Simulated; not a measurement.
System: CaMn2P2, space group P-3m1.

```xyz
5
Lattice="3.7946 0.0000 0.0000 -1.8973 3.2862 0.0000 0.0000 0.0000 6.7817" Properties=species:S:1:pos:R:3 pbc="T T T"
Ca    0.0000    0.0000    0.0000
Mn    0.0000    2.1908    4.1820
Mn    1.8973    1.0954    2.5998
P     1.8973    1.0954    4.8693
P     0.0000    2.1908    1.9124
```

Level of theory: PBEsol; plane-wave spin-polarised DFT, collinear, PAW, self-consistent single point; PAW set soft_1. Run with cutoff 420 eV, 12×12×6 k-mesh, Fermi-Dirac occupations, smearing width 0.1 eV, search for lower states off, initial order ferro ++, supercell matrix ([1, 0, 0], [0, 1, 0], [0, 0, 1]), start orbitals atoms, PAW set soft 1, starting moments 0 3.5 3.5 0 0 μB. The run is spin-polarised. Functional: PBEsol. The cell is a computed entry of a database, at its computed volume; whether it is the phase that this substance takes at low temperature was not checked, so the results belong to this structure alone. The program's own search for lower states was off in the run that this rests on.

What does the calculation give for the site moment?

The site moments add up to 3.43 μB, near the cell's 3.73 μB; the rest lies between the atoms. Symmetry leaves 3 kinds of site among the 5 atoms, and equivalent atoms carry values of equal size. Of the site moment by atom, the largest in size is 1.79 μB, on Mn2.

Site moment by atom:

| atom | site moment (μB) |
| --- | --- |
| Ca1 | 0.00 |
| Mn2 | 1.79 |
| Mn3 | 1.79 |
| P4 | -0.07 |
| P5 | -0.07 |

The run (SCF, PBEsol, spin-polarised, CaMn2P2, 5 atoms, k-mesh 12×12×6, cutoff 420 eV) took 9.5 s on 4 threads of Arm Neoverse V2, shared host.

[Logs and program files are shortened in this print: banners, set-up blocks, solver, clock and traceback lines can be left out without a mark of their own.]

[Logs are printed without paths, hosts, clocks, repeated set-up lines and the standing remarks that a program may print on its own settings, such as how far it seeks lower states.]

[Hosts, paths, dates, database ids (printed as entryN), source tags and the programs' standing remarks are cut or masked in the printed files.]

[Where a cell is said to come from a database of computed structures, the database is the Materials Project.]
